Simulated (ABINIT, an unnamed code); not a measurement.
# InP (F-43m): from the cell to the phonon bands, part 3 of 4

Wanted: phonon bands, density of states and zone-centre response of InP (F-43m).

ABINIT 10.8.3; DFT LDA, scalar-relativistic, plane waves, HGH norm-conserving pseudopotentials.

So far. Step 5 (Zone-centre response): The acoustic modes at Γ come out as far as 0.8 cm⁻¹ from zero, where they should vanish, a small numerical error; the Born charges miss their sum rule by 0.010 e, which is good. Step 6 (Modes with the sum rule): The rule moves no optical mode by more than 0.1 cm⁻¹. The relaxed cell has a = 5.727 Å (conventional setting).

The database entry behind the starting cell differs from later determinations by our own check (0.1 to 0.3 % short, probably kX units), so it need not match the best structure at ambient conditions.

## (8) Linear response on the mesh

Linear response treats each wavevector in the unit cell, with no supercell; the 4×4×4 mesh fixes the range of the force constants to be had.

File dfpt_q.abi:

```
ndtset 7

# wavevectors
qpt1 0.25 0.0 0.0
qpt2 0.5 0.0 0.0
qpt3 0.25 0.25 0.0
qpt4 0.5 0.25 0.0
qpt5 -0.25 0.25 0.0
qpt6 0.5 0.5 0.0
qpt7 -0.25 0.5 0.25

# displacements
getwfk_filepath "gso_WFK"
getwfq_filepath "gso_WFK"
kptopt 3
nqpt 1
rfphon 1
rfatpol 1 2
rfdir 1 1 1
tolvrs 1.0d-10
prtwf 0

# basis, mesh and filling
ecut 24.0
ixc 7
ngkpt 12 12 12
nshiftk 1
shiftk 0.0 0.0 0.0
istwfk *1
occopt 1
nband 4
nstep 100
diemac 9.0
prtebands 0
prtgsr 0
useylm 1

# cell and atoms
acell 7.653264908 7.653264908 7.653264908
rprim 
    -0.7071067812 0.0 0.7071067812
    0.0 0.7071067812 0.7071067812
    -0.7071067812 0.7071067812 0.0
ntypat 2
znucl 49 15
natom 2
typat 1 2
xred 
    0.0 0.0 0.0
    0.25 0.25 0.25
pp_dirpath "./pseudo"
pseudos "In.hgh, P.hgh"
```

Run with:

```bash
$ OMP_NUM_THREADS=1 mpirun -n 4 abinit dfpt_q.abi > dfpt_q.log
```

Numbers of over 12 decimals in the logs are rounded to 6 here.

dfpt_q.abo, the main output file:

```text
[banners, grids, parts of the stress and lines that vanish by symmetry left out]
- input  file    -> dfpt_q.abi
- output file    -> dfpt_q.abo
- root for input  files -> dfpt_qi
[...]
DATASET    1 : space group F-4 3 m (#216); Bravais cF (face-center cubic)
[...]
nfft =       46656          nkpt =        1728
[...]
DATASET    2 : space group F-4 3 m (#216); Bravais cF (face-center cubic)
[...]
nfft =       46656          nkpt =        1728
[...]
DATASET    3 : space group F-4 3 m (#216); Bravais cF (face-center cubic)
[...]
nfft =       46656          nkpt =        1728
[...]
DATASET    4 : space group F-4 3 m (#216); Bravais cF (face-center cubic)
[...]
nfft =       46656          nkpt =        1728
[...]
DATASET    5 : space group F-4 3 m (#216); Bravais cF (face-center cubic)
[...]
nfft =       46656          nkpt =        1728
[...]
DATASET    6 : space group F-4 3 m (#216); Bravais cF (face-center cubic)
[...]
nfft =       46656          nkpt =        1728
[...]
DATASET    7 : space group F-4 3 m (#216); Bravais cF (face-center cubic)
[...]
nfft =       46656          nkpt =        1728
[...]
== DATASET  1 ==================================================================
[...]
cutoff_energies: {ecut:  24.0, pawecutdg:  -1.0, }
[...]
Exchange-correlation functional for the present dataset will be:
  LDA: Perdew-Wang 92 LSD fit to Ceperley-Alder data - ixc=7
[...]
Perturbation : displacement of atom   1   along direction   1
[...]
-ETOT  1   289.11796716167      2.423E+02 2.065E+00 9.066E+06
 ETOT  2   20.098759817184     -2.690E+02 1.991E+00 1.830E+05
 ETOT  3   8.867798     -1.123E+01 8.959E-02 7.193E+04
 ETOT  4   6.562520     -2.305E+00 1.293E-02 1.080E+03
 ETOT  5   6.520910     -4.161E-02 1.398E-04 7.518E+00
[...]
At SCF step   14       vres2   =  4.74E-12 < tolvrs=  1.00E-10 =>converged.
[...]
Perturbation : displacement of atom   1   along direction   2
[...]
-ETOT  1   6.697470     -2.714E+01 1.042E-01 6.008E+03
[...]
At SCF step   10       vres2   =  8.58E-11 < tolvrs=  1.00E-10 =>converged.
[...]
Perturbation : displacement of atom   2   along direction   1
[...]
-ETOT  1   1381.1582693299      1.149E+03 7.390E+00 4.152E+07
[...]
At SCF step   14       vres2   =  8.01E-12 < tolvrs=  1.00E-10 =>converged.
[...]
Perturbation : displacement of atom   2   along direction   2
[...]
-ETOT  1   59.381139996773     -1.363E+02 2.831E+00 1.494E+05
[...]
At SCF step   11       vres2   =  2.50E-11 < tolvrs=  1.00E-10 =>converged.
[...]
Phonon wavevector (reduced coordinates) :  0.25000  0.00000  0.00000
 Phonon energies in Hartree :
[...]
Phonon frequencies in cm-1    :
-  4.865153E+01  4.865153E+01  1.211752E+02  3.128121E+02  3.128121E+02
-  3.440284E+02
[...]
== DATASET  2 ==================================================================
[...]
cutoff_energies: {ecut:  24.0, pawecutdg:  -1.0, }
[...]
Exchange-correlation functional for the present dataset will be:
  LDA: Perdew-Wang 92 LSD fit to Ceperley-Alder data - ixc=7
[...]
Perturbation : displacement of atom   1   along direction   1
[...]
-ETOT  1   88.628608345270      4.229E+01 2.369E-01 6.840E+05
[...]
Perturbation : displacement of atom   1   along direction   2
[...]
-ETOT  1   7.489571     -2.683E+01 1.132E-01 8.333E+03
[...]
Perturbation : displacement of atom   2   along direction   1
[...]
-ETOT  1   541.56632242690      3.112E+02 1.269E+01 4.371E+06
[...]
Perturbation : displacement of atom   2   along direction   2
[...]
-ETOT  1   65.102593424618     -1.319E+02 1.984E+00 1.700E+05
[...]
Phonon wavevector (reduced coordinates) :  0.50000  0.00000  0.00000
 Phonon energies in Hartree :
[...]
Phonon frequencies in cm-1    :
-  5.865753E+01  5.865753E+01  1.719845E+02  3.146313E+02  3.146313E+02
-  3.375006E+02
[...]
== DATASET  3 ==================================================================
[...]
cutoff_energies: {ecut:  24.0, pawecutdg:  -1.0, }
[...]
Exchange-correlation functional for the present dataset will be:
  LDA: Perdew-Wang 92 LSD fit to Ceperley-Alder data - ixc=7
[...]
Perturbation : displacement of atom   1   along direction   1
[...]
-ETOT  1   170.03334858430      1.270E+02 1.197E+00 4.037E+06
[...]
Perturbation : displacement of atom   2   along direction   1
[...]
-ETOT  1   867.60976255524      6.465E+02 5.762E+00 1.968E+07
[...]
Phonon wavevector (reduced coordinates) :  0.25000  0.25000  0.00000
 Phonon energies in Hartree :
[...]
Phonon frequencies in cm-1    :
-  6.533406E+01  6.533406E+01  1.250400E+02  3.155574E+02  3.155574E+02
-  3.442612E+02
[...]
== DATASET  4 ==================================================================
[...]
cutoff_energies: {ecut:  24.0, pawecutdg:  -1.0, }
[...]
Exchange-correlation functional for the present dataset will be:
  LDA: Perdew-Wang 92 LSD fit to Ceperley-Alder data - ixc=7
[...]
Perturbation : displacement of atom   1   along direction   1
[...]
-ETOT  1   71.331227470453      2.685E+01 3.154E-01 5.544E+05
[...]
Perturbation : displacement of atom   1   along direction   2
[...]
-ETOT  1   24.426603062479     -1.388E+01 1.487E-01 1.385E+05
[...]
Perturbation : displacement of atom   1   along direction   3
[...]
-ETOT  1   10.304407088871     -2.520E+01 1.428E-01 2.009E+04
[...]
Perturbation : displacement of atom   2   along direction   1
[...]
-ETOT  1   417.78228451819      1.926E+02 6.144E+00 3.308E+06
[...]
Phonon wavevector (reduced coordinates) :  0.50000  0.25000  0.00000
 Phonon energies in Hartree :
[...]
Phonon frequencies in cm-1    :
-  7.222803E+01  9.515514E+01  1.591331E+02  3.131210E+02  3.172242E+02
-  3.453124E+02
[...]
== DATASET  5 ==================================================================
[...]
cutoff_energies: {ecut:  24.0, pawecutdg:  -1.0, }
[...]
Exchange-correlation functional for the present dataset will be:
  LDA: Perdew-Wang 92 LSD fit to Ceperley-Alder data - ixc=7
[...]
Perturbation : displacement of atom   2   along direction   1
[...]
-ETOT  1   275.48937915557      6.334E+01 4.980E+00 2.517E+06
[...]
Perturbation : displacement of atom   2   along direction   3
[...]
-ETOT  1   66.294556764994     -1.308E+02 2.481E+00 1.757E+05
[...]
Phonon wavevector (reduced coordinates) : -0.25000  0.25000  0.00000
 Phonon energies in Hartree :
[...]
Phonon frequencies in cm-1    :
-  6.840285E+01  9.534069E+01  1.441077E+02  3.134508E+02  3.136034E+02
-  3.474222E+02
[...]
== DATASET  6 ==================================================================
[...]
cutoff_energies: {ecut:  24.0, pawecutdg:  -1.0, }
[...]
Exchange-correlation functional for the present dataset will be:
  LDA: Perdew-Wang 92 LSD fit to Ceperley-Alder data - ixc=7
[...]
Perturbation : displacement of atom   1   along direction   1
[...]
-ETOT  1   33.000483041810     -9.129E+00 1.568E-01 1.673E+05
[...]
Perturbation : displacement of atom   2   along direction   1
[...]
-ETOT  1   271.98535051481      5.328E+01 3.290E+00 1.606E+06
[...]
Phonon wavevector (reduced coordinates) :  0.50000  0.50000  0.00000
 Phonon energies in Hartree :
[...]
Phonon frequencies in cm-1    :
-  7.463938E+01  7.463938E+01  1.857790E+02  3.206781E+02  3.206781E+02
-  3.335205E+02
[...]
== DATASET  7 ==================================================================
[...]
cutoff_energies: {ecut:  24.0, pawecutdg:  -1.0, }
[...]
Exchange-correlation functional for the present dataset will be:
  LDA: Perdew-Wang 92 LSD fit to Ceperley-Alder data - ixc=7
[...]
Perturbation : displacement of atom   1   along direction   1
[...]
-ETOT  1   29.591511424756     -1.008E+01 2.044E-01 1.307E+05
[...]
Perturbation : displacement of atom   1   along direction   2
[...]
-ETOT  1   36.620984055157     -5.017E+00 2.093E-01 1.681E+05
[...]
Perturbation : displacement of atom   2   along direction   1
[...]
-ETOT  1   182.80028029830     -2.908E+01 2.562E+00 8.915E+05
[...]
At SCF step   13       vres2   =  7.46E-12 < tolvrs=  1.00E-10 =>converged.
[...]
Perturbation : displacement of atom   2   along direction   2
[...]
-ETOT  1   228.89056550244      1.155E+01 2.663E+00 1.178E+06
[...]
ETOT 11   7.006460     -4.178E-12 9.639E-15 8.792E-10
 ETOT 12   7.006460      3.695E-13 4.238E-16 8.228E-12
 At SCF step   12       vres2   =  8.23E-12 < tolvrs=  1.00E-10 =>converged.
[...]
Phonon wavevector (reduced coordinates) : -0.25000  0.50000  0.25000
 Phonon energies in Hartree :
[...]
Phonon frequencies in cm-1    :
-  8.805067E+01  1.058797E+02  1.600205E+02  3.050999E+02  3.234961E+02
-  3.487610E+02
[...]
fcart7     0.0000000000E+00  0.0000000000E+00  0.0000000000E+00
       
================================================================================
```

Numbers from this step:

* lowest mode on the q mesh (acoustic ones at the zone centre apart): 48.65 cm⁻¹

Frequencies (cm⁻¹) before the sum rule at the irreducible wavevectors but Γ, which is solved apart; negative means imaginary. Frequencies by wavevector:

```
 q (fractions)  star  mode 1  mode 2  mode 3  mode 4  mode 5  mode 6
      0.25 0 0     8   48.65   48.65   121.2   312.8   312.8     344
       0.5 0 0     4   58.66   58.66     172   314.6   314.6   337.5
   0.25 0.25 0     6   65.33   65.33     125   315.6   315.6   344.3
    0.5 0.25 0    24   72.23   95.16   159.1   313.1   317.2   345.3
  -0.25 0.25 0    12    68.4   95.34   144.1   313.4   313.6   347.4
     0.5 0.5 0     3   74.64   74.64   185.8   320.7   320.7   333.5
-0.25 0.5 0.25     6   88.05   105.9     160   305.1   323.5   348.8
```

## (9) Dispersion

anaddb transforms the dynamical matrices to force constants, with the dipole-dipole part treated apart, and back along the path; points of the mesh come back as solved, but for the sum rule and, in polar crystals, the LO-TO term at Γ; the rest is interpolation.

File anaddb.abi:

```
ddb_filepath "all_DDB"
output_file "anaddb.abo"
outdata_prefix "anaddb"
ifcflag 1
ngqpt 4 4 4
nqshft 1
q1shft 0.0 0.0 0.0
asr 1
chneut 1
dipdip 1
dipquad 0
quadquad 0
enunit 0
eivec 0
nph1l 62
qph1l 
    0.0 5.0d-06 5.0d-06 1.0
    0.0 0.05 0.05 1.0
    0.0 0.1 0.1 1.0
    0.0 0.15 0.15 1.0
    0.0 0.2 0.2 1.0
    0.0 0.25 0.25 1.0
    0.0 0.3 0.3 1.0
    0.0 0.35 0.35 1.0
    0.0 0.4 0.4 1.0
    0.0 0.45 0.45 1.0
    0.0 0.5 0.5 1.0
    0.0 0.5125 0.4875 1.0
    0.0 0.525 0.475 1.0
    0.0 0.5375 0.4625 1.0
    0.0 0.55 0.45 1.0
    0.0 0.5625 0.4375 1.0
    0.0 0.575 0.425 1.0
    0.0 0.5875 0.4125 1.0
    0.0 0.6 0.4 1.0
    0.0 0.6125 0.3875 1.0
    0.0 0.625 0.375 1.0
    -0.375 0.375 0.0 1.0
    -0.3375 0.3375 0.0 1.0
    -0.3 0.3 0.0 1.0
    -0.2625 0.2625 0.0 1.0
    -0.225 0.225 0.0 1.0
    -0.1875 0.1875 0.0 1.0
    -0.15 0.15 0.0 1.0
    -0.1125 0.1125 0.0 1.0
    -0.075 0.075 0.0 1.0
    -0.0375 0.0375 0.0 1.0
    0.0 5.0d-06 0.0 1.0
    0.0 0.05 0.0 1.0
    0.0 0.1 0.0 1.0
    0.0 0.15 0.0 1.0
    0.0 0.2 0.0 1.0
    0.0 0.25 0.0 1.0
    0.0 0.3 0.0 1.0
    0.0 0.35 0.0 1.0
    0.0 0.4 0.0 1.0
    0.0 0.45 0.0 1.0
    0.0 0.5 0.0 1.0
    -0.025 0.5 0.025 1.0
    -0.05 0.5 0.05 1.0
    -0.075 0.5 0.075 1.0
    -0.1 0.5 0.1 1.0
    -0.125 0.5 0.125 1.0
    -0.15 0.5 0.15 1.0
    -0.175 0.5 0.175 1.0
    -0.2 0.5 0.2 1.0
    -0.225 0.5 0.225 1.0
    -0.25 0.5 0.25 1.0
    -0.225 0.5 0.275 1.0
    -0.2 0.5 0.3 1.0
    -0.175 0.5 0.325 1.0
    -0.15 0.5 0.35 1.0
    -0.125 0.5 0.375 1.0
    -0.1 0.5 0.4 1.0
    -0.075 0.5 0.425 1.0
    -0.05 0.5 0.45 1.0
    -0.025 0.5 0.475 1.0
    0.0 0.5 0.5 1.0
```

File mrgddb.in:

```
all_DDB
merged
8
dfpt_gammao_DS2_DDB
dfpt_qo_DS1_DDB
dfpt_qo_DS2_DDB
dfpt_qo_DS3_DDB
dfpt_qo_DS4_DDB
dfpt_qo_DS5_DDB
dfpt_qo_DS6_DDB
dfpt_qo_DS7_DDB
```

Run with:

```bash
$ mrgddb < mrgddb.in > mrgddb.log
$ OMP_NUM_THREADS=1 anaddb anaddb.abi > anaddb.log
```

anaddb.abo, the main output file:

```text
[banners, grids, parts of the stress and lines that vanish by symmetry left out]
-outvars_anaddb: echo values of input variables ----------------------

 Flags :
[...]
Dielectric Tensor and Effective Charges
[...]
Effective charge tensors after
[...]
Phonon wavevector (reduced coordinates) :  0.00000  0.00001  0.00001
 Phonon energies in Hartree :
[...]
Phonon frequencies in cm-1    :
-  0.000000E+00  0.000000E+00  2.829657E-03  3.115035E+02  3.115035E+02
-  3.483948E+02
[...]
Phonon wavevector (reduced coordinates) :  0.00000  0.05000  0.05000
 Phonon energies in Hartree :
[...]
Phonon frequencies in cm-1    :
-  1.630369E+01  1.630369E+01  2.769341E+01  3.116598E+02  3.116598E+02
-  3.481096E+02
[...]
Phonon wavevector (reduced coordinates) :  0.00000  0.10000  0.10000
 Phonon energies in Hartree :
[...]
Phonon frequencies in cm-1    :
-  3.177932E+01  3.177932E+01  5.461357E+01  3.121420E+02  3.121420E+02
-  3.473757E+02
[...]
Phonon wavevector (reduced coordinates) :  0.00000  0.15000  0.15000
 Phonon energies in Hartree :
[...]
Phonon frequencies in cm-1    :
-  4.557842E+01  4.557842E+01  8.009150E+01  3.129718E+02  3.129718E+02
-  3.464451E+02
[...]
Phonon wavevector (reduced coordinates) :  0.00000  0.20000  0.20000
 Phonon energies in Hartree :
[...]
Phonon frequencies in cm-1    :
-  5.692824E+01  5.692824E+01  1.036512E+02  3.141371E+02  3.141371E+02
-  3.454536E+02
  Phonon wavevector (reduced coordinates) :  0.00000  0.25000  0.25000
 Phonon energies in Hartree :
[...]
Phonon frequencies in cm-1    :
-  6.533089E+01  6.533089E+01  1.250385E+02  3.155539E+02  3.155539E+02
-  3.442580E+02
  Phonon wavevector (reduced coordinates) :  0.00000  0.30000  0.30000
 Phonon energies in Hartree :
[...]
Phonon frequencies in cm-1    :
-  7.073353E+01  7.073353E+01  1.441169E+02  3.170672E+02  3.170672E+02
-  3.425211E+02
  Phonon wavevector (reduced coordinates) :  0.00000  0.35000  0.35000
 Phonon energies in Hartree :
[...]
Phonon frequencies in cm-1    :
-  7.355712E+01  7.355712E+01  1.606143E+02  3.184908E+02  3.184908E+02
-  3.400349E+02
  Phonon wavevector (reduced coordinates) :  0.00000  0.40000  0.40000
 Phonon energies in Hartree :
[...]
Phonon frequencies in cm-1    :
-  7.457649E+01  7.457649E+01  1.738469E+02  3.196514E+02  3.196514E+02
-  3.370795E+02
  Phonon wavevector (reduced coordinates) :  0.00000  0.45000  0.45000
 Phonon energies in Hartree :
[...]
Phonon frequencies in cm-1    :
-  7.469268E+01  7.469268E+01  1.826535E+02  3.204105E+02  3.204105E+02
-  3.345384E+02
  Phonon wavevector (reduced coordinates) :  0.00000  0.50000  0.50000
 Phonon energies in Hartree :
[...]
Phonon frequencies in cm-1    :
-  7.463698E+01  7.463698E+01  1.857789E+02  3.206747E+02  3.206747E+02
-  3.335167E+02
  Phonon wavevector (reduced coordinates) :  0.00000  0.51250  0.48750
 Phonon energies in Hartree :
[...]
Phonon frequencies in cm-1    :
-  7.468446E+01  7.509324E+01  1.855339E+02  3.203332E+02  3.206394E+02
-  3.339232E+02
  Phonon wavevector (reduced coordinates) :  0.00000  0.52500  0.47500
 Phonon energies in Hartree :
[...]
Phonon frequencies in cm-1    :
-  7.482329E+01  7.641646E+01  1.848075E+02  3.194291E+02  3.205340E+02
-  3.350201E+02
  Phonon wavevector (reduced coordinates) :  0.00000  0.53750  0.46250
 Phonon energies in Hartree :
[...]
Phonon frequencies in cm-1    :
-  7.504292E+01  7.847970E+01  1.836259E+02  3.181983E+02  3.203608E+02
-  3.365657E+02
[...]
-  5.865355E+01  5.865355E+01  1.719843E+02  3.146280E+02  3.146280E+02
-  3.374968E+02
  Phonon wavevector (reduced coordinates) : -0.02500  0.50000  0.02500
 Phonon energies in Hartree :
[...]
Phonon frequencies in cm-1    :
-  5.938411E+01  6.140016E+01  1.711331E+02  3.144161E+02  3.146826E+02
-  3.381377E+02
  Phonon wavevector (reduced coordinates) : -0.05000  0.50000  0.05000
 Phonon energies in Hartree :
[...]
Phonon frequencies in cm-1    :
-  6.156960E+01  6.843737E+01  1.687632E+02  3.138124E+02  3.148736E+02
-  3.398986E+02
  Phonon wavevector (reduced coordinates) : -0.07500  0.50000  0.07500
 Phonon energies in Hartree :
[...]
Phonon frequencies in cm-1    :
-  6.512154E+01  7.730781E+01  1.654192E+02  3.128871E+02  3.152736E+02
-  3.423530E+02
  Phonon wavevector (reduced coordinates) : -0.10000  0.50000  0.10000
 Phonon energies in Hartree :
[...]
Phonon frequencies in cm-1    :
-  6.973530E+01  8.586911E+01  1.619496E+02  3.117112E+02  3.159735E+02
-  3.449465E+02
  Phonon wavevector (reduced coordinates) : -0.12500  0.50000  0.12500
 Phonon energies in Hartree :
[...]
Phonon frequencies in cm-1    :
-  7.483375E+01  9.283164E+01  1.592928E+02  3.103507E+02  3.170388E+02
-  3.471558E+02
  Phonon wavevector (reduced coordinates) : -0.15000  0.50000  0.15000
 Phonon energies in Hartree :
[...]
Phonon frequencies in cm-1    :
[...]
Phonon wavevector (reduced coordinates) : -0.02500  0.50000  0.47500
 Phonon energies in Hartree :
[...]
Phonon frequencies in cm-1    :
-  7.496453E+01  7.531720E+01  1.852894E+02  3.198834E+02  3.207423E+02
-  3.342993E+02
  Phonon wavevector (reduced coordinates) :  0.00000  0.50000  0.50000
 Phonon energies in Hartree :
[...]
Phonon frequencies in cm-1    :
-  7.463698E+01  7.463698E+01  1.857789E+02  3.206747E+02  3.206747E+02
-  3.335167E+02
-
```

Read from the output:

- lowest frequency on the path: 0 cm⁻¹

Anaddb, dipole-dipole term. Phonon branches along the path, in cm⁻¹:

| point | branch 1 | branch 2 | branch 3 | branch 4 | branch 5 | branch 6 |
| --- | --- | --- | --- | --- | --- | --- |
| Γ | 0 | 0 | 0 | 312 | 312 | 348 |
| halfway | 65 | 65 | 125 | 316 | 316 | 344 |
| X | 75 | 75 | 186 | 321 | 321 | 334 |
| halfway | 76 | 84 | 180 | 316 | 320 | 340 |
| U | 77 | 98 | 168 | 310 | 318 | 349 |
| jump to K | 77 | 98 | 168 | 310 | 318 | 349 |
| halfway | 56 | 82 | 125 | 313 | 317 | 343 |
| Γ | 0 | 0 | 0 | 312 | 312 | 348 |
| halfway | 49 | 49 | 121 | 313 | 313 | 344 |
| L | 59 | 59 | 172 | 315 | 315 | 338 |
| halfway | 75 | 93 | 159 | 310 | 317 | 347 |
| W | 88 | 106 | 160 | 305 | 324 | 349 |
| halfway | 81 | 89 | 175 | 311 | 322 | 343 |
| X | 75 | 75 | 186 | 321 | 321 | 334 |

The phonon branches as a text plot (rows in cm⁻¹):

```
    344 |***********   ****************************************
    329 |           ***                                  ***** **
    314 |************************************************   *****
    300 |                                                ***
    285 |
    271 |
    256 |
    241 |
    227 |
    212 |
    197 |
    183 |           ****                                      ***
    168 |         **    ***                    *******     ***
    154 |        *         ****               *       *****
    139 |       *              *             *
    124 |      *                *           *
    110 |    **                  *                       ***
     95 |               ********           *          *** * **
     80 |   *    ************   * **      *         ****** ******
     66 |      **            *** *  *           ******
     51 |  ****                 ****     *  ****
     37 |  *                      ****    **
     22 | *                         **  **
      7 |*                           ****
         Γ           X  U|K            Γ         L        W     X
```

All branches are real along the path.

[end of part 3 of 4]

[Host names and launcher messages were left out of these logs when they were recorded.]

[Logs are printed without paths, hosts, clocks, repeated set-up lines and the standing remarks that a program may print on its own settings, such as how far it seeks lower states.]

[Hosts, paths, dates, database ids (printed as entryN), source tags and the programs' standing remarks are cut or masked in the printed files.]
